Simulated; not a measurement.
**Simulated XPS, UPS and emission spectra of PtAs2**

Wanted: projected DOS of PtAs2, weighted into photoemission and X-ray emission spectra, at several levels of theory.

Method: DFT, PBEsol, plane-wave PAW, default files, scalar-relativistic, in the first sound run; inputs show where later runs differ.

### 1. Set-up

Symmetry: Pa-3, No. 205, cubic system. Conventional cell: a = 5.966 Å, b = 5.966 Å, c = 5.966 Å, α = 90.00°, β = 90.00°, γ = 90.00°. Nearest to Pt lie 6 As at 2.49 Å. Nearest to As lie 1 As at 2.42 Å and 3 Pt at 2.49 Å. Farther neighbours are not listed.

### 2. Self-consistent run, DOS and bands

The base run gives the projected DOS, from which the spectra are built. The DOS is taken on a denser mesh than the density.

File input.yaml:

```yaml
crystal:
  lattice:
    - [5.9665, 0.0, 0.0]
    - [0.0, 5.9665, 0.0]
    - [0.0, 0.0, 5.9665]
  atoms:
    - { symbol: Pt, position: [0.0, 0.5, 0.5] }
    - { symbol: Pt, position: [0.5, 0.5, 0.0] }
    - { symbol: Pt, position: [0.5, 0.0, 0.5] }
    - { symbol: Pt, position: [0.0, 0.0, 0.0] }
    - { symbol: As, position: [0.383, 0.117, 0.883] }
    - { symbol: As, position: [0.117, 0.883, 0.383] }
    - { symbol: As, position: [0.883, 0.383, 0.117] }
    - { symbol: As, position: [0.617, 0.617, 0.617] }
    - { symbol: As, position: [0.617, 0.883, 0.117] }
    - { symbol: As, position: [0.883, 0.117, 0.617] }
    - { symbol: As, position: [0.117, 0.617, 0.883] }
    - { symbol: As, position: [0.383, 0.383, 0.383] }
kpoints:
  mp_grid: { grid: [6, 6, 6] }
  band_path:
    path:
      - [[0.0, 0.0, 0.0], [0.0, 0.5, 0.0], [0.5, 0.5, 0.0], [0.0, 0.0, 0.0], [0.5, 0.5, 0.5], [0.0, 0.5, 0.0]]
      - [[0.5, 0.5, 0.5], [0.5, 0.5, 0.0], [0.5, 0.0, 0.0]]
    npoints: 12
scf:
  occupations: { method: fermi_dirac, width: 0.05 }
  n_extra_bands: 28
hamiltonian:
  xc: pbesol
  pseudopotentials: { kind: paw }
output:
  forces: true
  stress: true
  dos:
    projected: true
    de: 0.05
    e_range: [-36, 12]
    nscf_kmesh: { grid: [10, 10, 10] }
  fatbands: true
```

Run with:

```
> dft run input.yaml --threads 4 --pin off --max-ram 8192MiB --backend cpu --events-out ev --progress --plain --runs-dir out
```

Numbers of over 12 decimals in the logs are rounded to 6 here.

Log:

```text
scf.n_extra_bands = 28 over 96 filled bands (N_el = 192.0): the run solves 124 bands
Engine: dft, x86_64-unknown-linux-gnu
Pseudopotentials: kind: paw
Pseudopotential: Pt, paw, valence charge 18, recommended cutoff 420 eV (normal), Pt.paw
Pseudopotential: As, paw, valence charge 15, recommended cutoff 420 eV (normal), As.paw
Functional definition: PBEsol
  exchange = pbesol_x
  correlation = pbesol_c
Crystal: 12 atoms, lattice volume = 212.402 Å³
Basis set: ecut = 420 eV, 4139 PW (Γ), exchange–correlation on 80×80×80 points (8 copies of the dense FFT grid, shifted against one another)
Bands: 124, of which v1, the nominal top of the filled ones, is band 96 counted from 1 (95 counted from 0)
Symmetry: 24 space group operations
Space group: Pa-3 (ITA 205), of the structure as read, at distance tolerance 6.0e-5 Å
k-points: 24 of 216
Non-local potential: Pt, projectors of the file, l = 0: 3, l = 1: 2, l = 2: 2, l = 3: 1
Non-local potential: As, projectors of the file, l = 0: 2, l = 1: 2, l = 2: 3, l = 3: 1
PAW form: soft (Blöchl's): semilocal exchange-correlation on the pseudo side does not see the compensation charge
PAW frozen core: Pt, regenerated for the run's functional, and the local potential with it (the file was generated under x = pbe(κ = 0.804, μ = 0.219515), c = pbe(β = 0.066725))
PAW frozen core: As, regenerated for the run's functional, and the local potential with it (the file was generated under x = pbe(κ = 0.804, μ = 0.219515), c = pbe(β = 0.066725))
PAW one-centre angular grid: Pt, 590 points (default); XC on 64 Gauss nodes
PAW one-centre angular grid: As, 590 points (default); XC on 64 Gauss nodes
Initial density: superposition of atomic densities (neutral atoms: chi_scale 0, normalization atom), corrected by the library's trained network
Initial wavefunctions: pseudopotential atomic-orbital guess
Functional: x = pbesol(κ = 0.804, μ = 0.123457), c = pbesol(β = 0.046)
SCF iter   1: F=—  HF=-88046.075991 eV  |F-HF|=—  |Δ(HF+E_count)|=         —  Δρ=6.13e-3  dr2=1.11e-1  ethr=1.77e-3  ⟨swp⟩=5.7  Hψ=10507  notcnv=0  defer=63
preconditioner: auto → Resta (q_TF=auto, 2.683 Å⁻¹)  ε∞=5.1  [insulator: Δε(μ)=0.368 eV  Ē_g=11.210 eV  σ=0.050 eV  W_gap=0.94  n_scr=80 (ndim 8)  ℏωp=22.8 eV  f_vac=0.000  D(μ)=0.06/eV (n_scr^D=0)  ε∞_Penn≈5.1]
SCF iter   2: F=—  HF=-88046.059766 eV  |F-HF|=—  |Δ(HF+E_count)|=   1.62e-2  Δρ=2.80e-3  dr2=2.28e-2  ethr=5.78e-5  ⟨swp⟩=2.0  Hψ=3668  notcnv=0  defer=272
SCF iter   3: F=—  HF=-88046.055484 eV  |F-HF|=—  |Δ(HF+E_count)|=   4.28e-3  Δρ=5.62e-4  dr2=4.37e-4  ethr=1.19e-5  ⟨swp⟩=2.0  Hψ=3238  notcnv=0  defer=272
SCF iter   4: F=—  HF=-88046.055378 eV  |F-HF|=—  |Δ(HF+E_count)|=   1.07e-4  Δρ=1.67e-4  dr2=6.49e-5  ethr=2.28e-7  ⟨swp⟩=2.5  Hψ=4883  notcnv=0  defer=272
SCF iter   5: F=—  HF=-88046.055276 eV  |F-HF|=—  |Δ(HF+E_count)|=   1.01e-4  Δρ=3.92e-5  dr2=3.24e-6  ethr=3.38e-8  ⟨swp⟩=2.0  Hψ=4448  notcnv=0  defer=272
SCF iter   6: F=—  HF=-88046.055276 eV  |F-HF|=—  |Δ(HF+E_count)|=   4.51e-8  Δρ=1.10e-5  dr2=1.89e-7  ethr=1.69e-9  ⟨swp⟩=3.0  Hψ=4732  notcnv=0  defer=272
SCF iter   7: F=-88046.055276 eV  HF=-88046.055276 eV  |F-HF|=4.37e-10  |Δ(HF+E_count)|=   1.50e-8  Δρ=2.19e-6  dr2=1.00e-8  ethr=5.21e-11  ⟨swp⟩=8.8  Hψ=12735  notcnv=0
SCF 1 converged in 7 iterations: F = -88046.055276 eV  dr2 = 1.00e-8
  greatest PAW one-centre occupation: 1.000 electrons in one spin orbital (limit 2), on the Pt atom at site 3 (counted from 0), in its partial waves of l = 0
NSCF: frozen V_eff on 86 k-points
NSCF: frozen V_eff on 76 k-points
SCF converged after 7 iterations
Free energy (F): -88046.055276 eV
Harris-Foulkes:  -88046.055276 eV  (|F-HF|=4.37e-10)
Internal energy: -88046.053997 eV  (E = F + TS)
E sigma→0 (E₀):  -88046.054637 eV
Entropy (-TS):   -0.001279 eV (-0.107 meV/atom)
Fermi energy:    15.342699 eV
--- Per-component energies (eV) ---
  E_band       = -2447.242320
  E_kinetic    = 3385.278996
  E_local      = -19364.713847  (includes V_loc(G=0)·N_el)
  E_nonlocal   = -4536.721457
  E_hartree    = 9624.869570
  E_xc         = -1678.845677
  E_vxc        = -1854.610787  (∫ρ·V_xc dr)
  E_paw        = -51614.799353  (= ΣΔE_a)
  E_vpaw       = 673.781477  (= ΣTr[D̂ρ^β])
  E_aug_tail   = 0.000747  (compensation charges beyond the density's cutoff)
  E_ewald      = -23870.002332
  E_core_change = 8.879354  (= ΣΔE_core)
  E_smearing   = -0.001279  (= −TS)
  E_closure    = 0.000000  (closes the sum)
  Σ components = -88046.055276   (vs F -88046.055276, Δ=0.00e0)
--- Forces (eV/Å), atoms counted from 1 ---
  atom   1  Pt     0.00000000    -0.00000000     0.00000000
  atom   2  Pt     0.00000000    -0.00000000    -0.00000000
  atom   3  Pt     0.00000000    -0.00000000     0.00000000
  atom   4  Pt     0.00000000    -0.00000000     0.00000000
  atom   5  As     0.00496506    -0.00496506     0.00496506
  atom   6  As    -0.00496506     0.00496506     0.00496506
  atom   7  As     0.00496506     0.00496506    -0.00496506
  atom   8  As    -0.00496506    -0.00496506    -0.00496506
  atom   9  As    -0.00496506     0.00496506    -0.00496506
  atom  10  As     0.00496506    -0.00496506    -0.00496506
  atom  11  As    -0.00496506    -0.00496506     0.00496506
  atom  12  As     0.00496506     0.00496506     0.00496506
  max |Σ_I F_I| component: 6.07e-18 eV/Å
--- Stress (GPa, compression-positive) ---
        1.123821      -0.000000       0.000000
       -0.000000       1.123821       0.000000
        0.000000       0.000000       1.123821
  P = ⅓ Tr σ = 1.1238 GPa (11.238 kbar)
--- Band table (eV; the first three rows and the last of 24) ---
  k-point 0: bands = [... 92 lower, 12.6937, 14.1760, 14.1760, 14.1760, 15.8455, 15.8455, 15.8455, 16.7139, ... 24 higher]
  k-point 1: bands = [... 92 lower, 13.0976, 14.0829, 14.1767, 14.7228, 15.8771, 15.9018, 15.9196, 16.9222, ... 24 higher]
  k-point 2: bands = [... 92 lower, 13.7702, 13.8751, 14.2647, 14.8620, 16.1745, 16.2134, 16.2403, 17.3647, ... 24 higher]
  k-point 23: bands = [... 92 lower, 14.4158, 14.4158, 14.4158, 14.4158, 15.4623, 15.4623, 15.4623, 15.4623, ... 24 higher]
```

Wall time 20 s (4 threads of AMD EPYC 9B45 (Zen 5), shared host); peak memory 1.6 GiB.

Numbers from this step:

```
free energy                                    : -88046.0553 eV
energy at zero smearing                        : -88046.0546 eV
smearing term TS                               : 0.001279 eV
Fermi energy                                   : 15.34 eV
symmetry operations                            : 24
pressure                                       : 1.124 GPa
gap on the k-mesh                              : 0.2987 eV
zero of energy                                 : valence-band maximum
share of occupied states in no projected shell : 0.0057 of the occupied states in the window
gap on the path                                : 0.2576 eV
least direct gap on the path                   : 1.025 eV
valence top on path                            : 0.041 eV
```

Electronic bands along the path, in eV, zero at the valence-band maximum; v1 is the highest filled band, c1 the lowest empty one:

| point | v4 | v3 | v2 | v1 | c1 | c2 | c3 | c4 |
| --- | --- | --- | --- | --- | --- | --- | --- | --- |
| Γ | -2.47 | -0.99 | -0.99 | -0.99 | 0.68 | 0.68 | 0.68 | 1.55 |
| halfway | -1.67 | -1.21 | -0.97 | -0.20 | 0.83 | 0.83 | 0.87 | 1.96 |
| X | -1.25 | -1.25 | -0.84 | -0.84 | 1.49 | 1.49 | 1.67 | 1.67 |
| halfway | -0.97 | -0.97 | -0.69 | -0.69 | 1.43 | 1.43 | 1.55 | 1.55 |
| M | -0.59 | -0.59 | -0.59 | -0.59 | 1.99 | 1.99 | 1.99 | 1.99 |
| halfway | -1.71 | -1.19 | -0.82 | -0.29 | 0.89 | 1.09 | 1.38 | 2.31 |
| Γ | -2.47 | -0.99 | -0.99 | -0.99 | 0.68 | 0.68 | 0.68 | 1.55 |
| halfway | -1.77 | -1.13 | -0.66 | -0.66 | 0.93 | 1.76 | 1.76 | 2.19 |
| R | -0.75 | -0.75 | -0.75 | -0.75 | 0.30 | 0.30 | 0.30 | 0.30 |
| halfway | -1.35 | -1.35 | -0.71 | -0.71 | 1.29 | 1.29 | 2.08 | 2.08 |
| X | -1.25 | -1.25 | -0.84 | -0.84 | 1.49 | 1.49 | 1.67 | 1.67 |
| jump to R | -0.75 | -0.75 | -0.75 | -0.75 | 0.30 | 0.30 | 0.30 | 0.30 |
| halfway | -0.73 | -0.73 | -0.73 | -0.73 | 1.21 | 1.21 | 1.21 | 1.21 |
| M | -0.59 | -0.59 | -0.59 | -0.59 | 1.99 | 1.99 | 1.99 | 1.99 |
| halfway | -1.19 | -1.19 | -0.77 | -0.77 | 1.40 | 1.40 | 1.99 | 1.99 |
| X1 | -1.25 | -1.25 | -0.84 | -0.84 | 1.49 | 1.49 | 1.67 | 1.67 |

Of the projections kept (Pt s, Pt d, As s, As p, not projected), the largest for each band there; the rest of the weight can lie on other orbitals:

| point | v4 | v3 | v2 | v1 | c1 | c2 | c3 | c4 |
| --- | --- | --- | --- | --- | --- | --- | --- | --- |
| Γ | Pt d 0.74 | As p 0.92 | As p 0.92 | As p 0.92 | Pt d 0.45 | Pt d 0.45 | Pt d 0.45 | As p 0.85 |
| X | As p 0.62 | As p 0.62 | As p 0.78 | As p 0.78 | As p 0.57 | As p 0.57 | As p 0.62 | As p 0.62 |
| M | As p 0.77 | As p 0.77 | As p 0.77 | As p 0.77 | As p 0.58 | As p 0.58 | As p 0.58 | As p 0.58 |
| Γ | Pt d 0.74 | As p 0.92 | As p 0.92 | As p 0.92 | Pt d 0.45 | Pt d 0.45 | Pt d 0.45 | As p 0.85 |
| R | As p 0.92 | As p 0.92 | As p 0.92 | As p 0.92 | Pt d 0.49 | Pt d 0.49 | Pt d 0.49 | Pt d 0.49 |
| X | As p 0.62 | As p 0.62 | As p 0.78 | As p 0.78 | As p 0.57 | As p 0.57 | As p 0.62 | As p 0.62 |

The DOS has structure finer than the step of the table below, so its rows give means over 2 eV, whole bins alone (the curve runs from -35.8 to 9.01 eV). Peaks (eV: height): total -35.7: 560; Pt 5d -5.8: 9.83, -4.1: 12.1, -3.5: 29.0, -2.1: 5.39; As 4p -6.5: 8.98, -5.8: 7.98, -0.9: 8.03, 3.9: 9.19; As 4s -12.2: 9.88, -10.1: 9.38; Pt 6s -10.5: 0.751, -6.5: 1.48, -5.8: 0.739, 6.1: 3.01.

* holds the states left over by the projection beside any projected weight of its own. Table of DOS by E, zero at the valence-band maximum; means over each step; values in states/eV/cell:

| E (eV) | total | Pt 5d | As 4p | As 4s | Pt 6s | Pt 6p* | As 3d |
| --- | --- | --- | --- | --- | --- | --- | --- |
| -16 | 0 | 0 | 0 | 0 | 0 | 0 | 0 |
| -14 | 1.00 | 0.00949 | 0.100 | 0.664 | 0.227 | 0.00159 | 0 |
| -12 | 3.02 | 0.211 | 0.346 | 2.29 | 0.156 | 0.00746 | 0 |
| -10 | 3.96 | 0.474 | 0.417 | 2.81 | 0.237 | 0.0239 | 6.7e-4 |
| -8 | 0.0177 | 6.3e-4 | 9.1e-4 | 0.0157 | 2.7e-4 | 2.2e-4 | 0 |
| -6 | 8.78 | 4.10 | 4.01 | 0.184 | 0.441 | 0.0445 | 0.00252 |
| -4 | 13.4 | 9.90 | 2.58 | 0.444 | 0.365 | 0.127 | 0.00477 |
| -2 | 7.61 | 2.67 | 4.28 | 0.327 | 0.105 | 0.224 | 0.00216 |
| 0 | 2.90 | 0.466 | 2.07 | 0.192 | 0.0308 | 0.139 | 0 |
| 2 | 5.39 | 1.25 | 3.23 | 0.515 | 0.104 | 0.284 | 0.00119 |
| 4 | 5.81 | 0.637 | 4.23 | 0.244 | 0.179 | 0.516 | 0.00145 |
| 6 | 4.23 | 0.0717 | 1.21 | 0.150 | 1.19 | 1.61 | 9.5e-4 |
| 8 | 6.49 | 0.0578 | 0.478 | 0.0447 | 0.310 | 5.60 | 0 |

Simulated valence spectra by photon energy, shown to 13 eV, since a deeper line would dwarf them at some energies; the 100 % can be that line's tail at the edge; this run's widths, added to any smearing of the DOS itself: Gaussian 0.3 eV, Lorentzian 0.2 eV plus 0.03 an eV of depth. Table of intensity by binding energy, zero at the valence-band maximum; values in % of the maximum within 13 eV:

| binding energy (eV) | 21.2 eV | 150 eV | 1486.7 eV | 5950 eV | 9251.7 eV |
| --- | --- | --- | --- | --- | --- |
| -1 | 1.29 | 2.35 | 0.947 | 0.822 | 0.844 |
| 0 | 6.64 | 5.95 | 3.23 | 2.64 | 2.69 |
| 1 | 43.0 | 30.6 | 19.8 | 16.2 | 16.4 |
| 2 | 55.5 | 45.5 | 35.1 | 32.1 | 32.5 |
| 3 | 66.7 | 65.5 | 59.2 | 58.6 | 59.5 |
| 4 | 81.4 | 80.1 | 77.2 | 76.7 | 77.0 |
| 5 | 45.0 | 42.6 | 36.9 | 36.0 | 36.6 |
| 6 | 63.0 | 53.6 | 44.8 | 42.2 | 42.8 |
| 7 | 10.8 | 11.5 | 7.65 | 7.28 | 7.65 |
| 8 | 2.48 | 5.59 | 2.46 | 2.53 | 2.88 |
| 9 | 1.87 | 8.96 | 3.41 | 4.32 | 5.59 |
| 10 | 7.18 | 43.5 | 18.3 | 25.8 | 34.6 |
| 11 | 3.46 | 21.3 | 8.60 | 11.8 | 15.9 |
| 12 | - | 34.1 | 13.4 | 19.1 | 26.0 |

Maxima picked by a test of local sharpness, so broad peaks and shoulders can be missing; peaks within 0.45 eV of a curve's cut are left out. Valence peaks, by row:

| photon energy (eV) | binding energy (eV) | height (% of the maximum within 13 eV) | main shell | its share (%) |
| --- | --- | --- | --- | --- |
| 21.2 | 10.31 | 9.381 | Pt 5d | 53.3 |
| 21.2 | 5.761 | 69.39 | Pt 5d | 55.96 |
| 21.2 | 3.561 | 100 | Pt 5d | 86.86 |
| 21.2 | 2.011 | 55.77 | As 4p | 59.77 |
| 21.2 | 1.011 | 43.28 | As 4p | 80.49 |
| 150 | 12.31 | 44.87 | As 4s | 82.49 |
| 150 | 10.26 | 54.92 | As 4s | 80.85 |
| 150 | 5.761 | 60.05 | Pt 5d | 64.3 |
| 150 | 3.561 | 100 | Pt 5d | 86.35 |
| 150 | 2.011 | 45.76 | Pt 5d | 48.16 |
| 150 | 1.061 | 30.84 | As 4p | 59.79 |
| 1487 | 12.26 | 17.7 | As 4s | 76.29 |
| 1487 | 10.31 | 23.44 | As 4s | 68.88 |
| 1487 | 5.711 | 52.63 | Pt 5d | 81.18 |
| 1487 | 3.561 | 100 | Pt 5d | 94.24 |
| 1487 | 2.061 | 35.44 | Pt 5d | 69.13 |
| 1487 | 1.061 | 20.12 | As 4p | 49.29 |
| 5950 | 12.26 | 25.54 | As 4s | 84.63 |
| 5950 | 10.26 | 33.04 | As 4s | 78.54 |
| 5950 | 5.711 | 50.09 | Pt 5d | 85.45 |
| 5950 | 3.561 | 100 | Pt 5d | 94.41 |
| 5950 | 2.061 | 32.55 | Pt 5d | 75.42 |
| 5950 | 1.111 | 16.62 | Pt 5d | 55.82 |
| 9252 | 12.31 | 34.94 | As 4s | 87.94 |
| 9252 | 10.26 | 44.41 | As 4s | 82.99 |
| 9252 | 5.711 | 50.27 | Pt 5d | 83.74 |
| 9252 | 3.561 | 100 | Pt 5d | 92.86 |
| 9252 | 2.061 | 32.91 | Pt 5d | 73.36 |
| 9252 | 1.111 | 16.83 | Pt 5d | 54.25 |

The intensity has structure finer than the step of the table below, so its rows give means over 1 eV, whole bins alone (the curve runs from -35.8 to 1.41 eV). Peaks (eV: height): Pt L-beta5 -4.0: 100.0; As K-beta valence -1.8: 100.0; As L3-N1 -12.4: 91.1, -10.4: 99.8.

Shapes are the site's partial DOS without matrix elements, which overweights lines from ligand s bands. Intensity against emission energy less the core level's binding energy, zero at the valence-band maximum; means over each step; values in % of the unpolarised maximum:

| emission energy less the core level's binding energy (eV) | Pt L-beta5 | As K-beta valence | As L3-N1 |
| --- | --- | --- | --- |
| -35 | 0.972 | 0.386 | 0.201 |
| -34 | 1.06 | 0.402 | 0.216 |
| -33 | 1.13 | 0.416 | 0.232 |
| -32 | 1.20 | 0.440 | 0.254 |
| -31 | 1.29 | 0.471 | 0.280 |
| -30 | 1.39 | 0.508 | 0.310 |
| -29 | 1.50 | 0.550 | 0.346 |
| -28 | 1.63 | 0.599 | 0.389 |
| -27 | 1.78 | 0.655 | 0.441 |
| -26 | 1.95 | 0.721 | 0.504 |
| -25 | 2.15 | 0.798 | 0.582 |
| -24 | 2.37 | 0.888 | 0.680 |
| -23 | 2.64 | 0.996 | 0.805 |
| -22 | 2.96 | 1.13 | 0.970 |
| -21 | 3.34 | 1.29 | 1.19 |
| -20 | 3.79 | 1.49 | 1.51 |
| -19 | 4.36 | 1.75 | 1.97 |
| -18 | 5.07 | 2.11 | 2.70 |
| -17 | 5.97 | 2.63 | 3.98 |
| -16 | 7.14 | 3.44 | 6.64 |
| -15 | 8.70 | 4.89 | 14.0 |
| -14 | 10.8 | 7.54 | 35.2 |
| -13 | 13.5 | 11.1 | 72.9 |
| -12 | 16.8 | 13.4 | 83.8 |
| -11 | 21.0 | 15.2 | 81.7 |
| -10 | 26.2 | 17.4 | 87.2 |
| -9 | 33.6 | 20.0 | 36.8 |
| -8 | 44.6 | 30.6 | 14.3 |
| -7 | 60.1 | 56.9 | 10.4 |
| -6 | 77.8 | 83.9 | 11.5 |
| -5 | 92.9 | 87.4 | 13.7 |
| -4 | 99.4 | 84.1 | 16.3 |
| -3 | 93.0 | 88.3 | 16.4 |
| -2 | 76.5 | 98.2 | 12.9 |
| -1 | 57.7 | 89.9 | 8.58 |
| 0 | 41.8 | 56.5 | 4.12 |

Shapes are the site's partial DOS without matrix elements, which overweights lines from ligand s bands. Emission peaks, by row:

| line | energy (eV) | height (%) |
| --- | --- | --- |
| Pt L-beta5 | -3.961 | 100 |
| As K-beta valence | -5.461 | 88.79 |
| As K-beta valence | -1.761 | 100 |
| As L3-N1 | -12.36 | 91.15 |
| As L3-N1 | -10.36 | 100 |

Recipe: projected DOS times atomic cross section and asymmetry factor (linear light, 10° from the polarisation), occupied states only, Fermi edge at 300 K, a Lorentzian width of 0.2 eV growing by 0.03 eV per eV of binding energy, and a resolution of 0.3 eV. Curves are cut 10 eV under the photon energy, above any shell that the free atom's threshold puts out of reach, or at the lower edge of the window: 11.2 eV at 21.2 eV, 35.8 eV at 150 eV, 35.8 eV at 1486.7 eV, 35.8 eV at 5950 eV and 35.8 eV at 9251.7 eV. A star in tables and legends marks shells that hold the states left over by the projection (0.6 % of the filled ones), a stand-in for orbitals that the files don't project on. Matrix elements of the solid and inelastic losses aren't modelled, nor non-dipole terms, which matter above 3 keV.

How the area divides among the shells (%):

| shell | 21.2 eV | 150 eV | 1486.7 eV | 5950 eV | 9251.7 eV |
| --- | --- | --- | --- | --- | --- |
| Pt 6s | 0.1 | 0.1 | 0.5 | 2.0 | 3.3 |
| Pt 5d | 57.1 | 4.7 | 38.1 | 61.8 | 58.0 |
| As 4s | 0.0 | 2.8 | 7.8 | 20.2 | 27.4 |
| As 4p | 42.5 | 1.9 | 7.7 | 7.2 | 6.3 |
| As 3d | 0.0 | 90.5 | 45.9 | 8.7 | 4.8 |

Cross sections used, in Mb an electron:

| shell | 21.2 eV | 150 eV | 1486.7 eV | 5950 eV | 9251.7 eV |
| --- | --- | --- | --- | --- | --- |
| Pt 6s | 0.067 | 0.0059 | 2.6e-4 | 2.4e-5 | 1.1e-5 |
| Pt 5d | 3.6 | 0.023 | 0.0022 | 8.3e-5 | 2.2e-5 |
| As 4s | 0.0061 | 0.034 | 9.1e-4 | 5.4e-5 | 2.0e-5 |
| As 4p | 1.3 | 0.017 | 5.2e-4 | 1.3e-5 | 3.5e-6 |
| As 3d | - | 0.66 | 0.0025 | 1.4e-5 | 2.3e-6 |

(Part 1 of 3 ends here.)

[Logs are printed without paths, hosts, clocks, repeated set-up lines and the standing remarks that a program may print on its own settings, such as how far it seeks lower states.]

[Hosts, paths, dates, database ids (printed as entryN), source tags and the programs' standing remarks are cut or masked in the printed files.]

[Maps of the electrostatic potential energy from the program leave out the sawtooth potential of an applied field or a dipole correction, so their vacuum need not be flat; work functions include it.]

[Peak lists hold at most the 14 tallest peaks of each spectrum; further lines can be left out.]
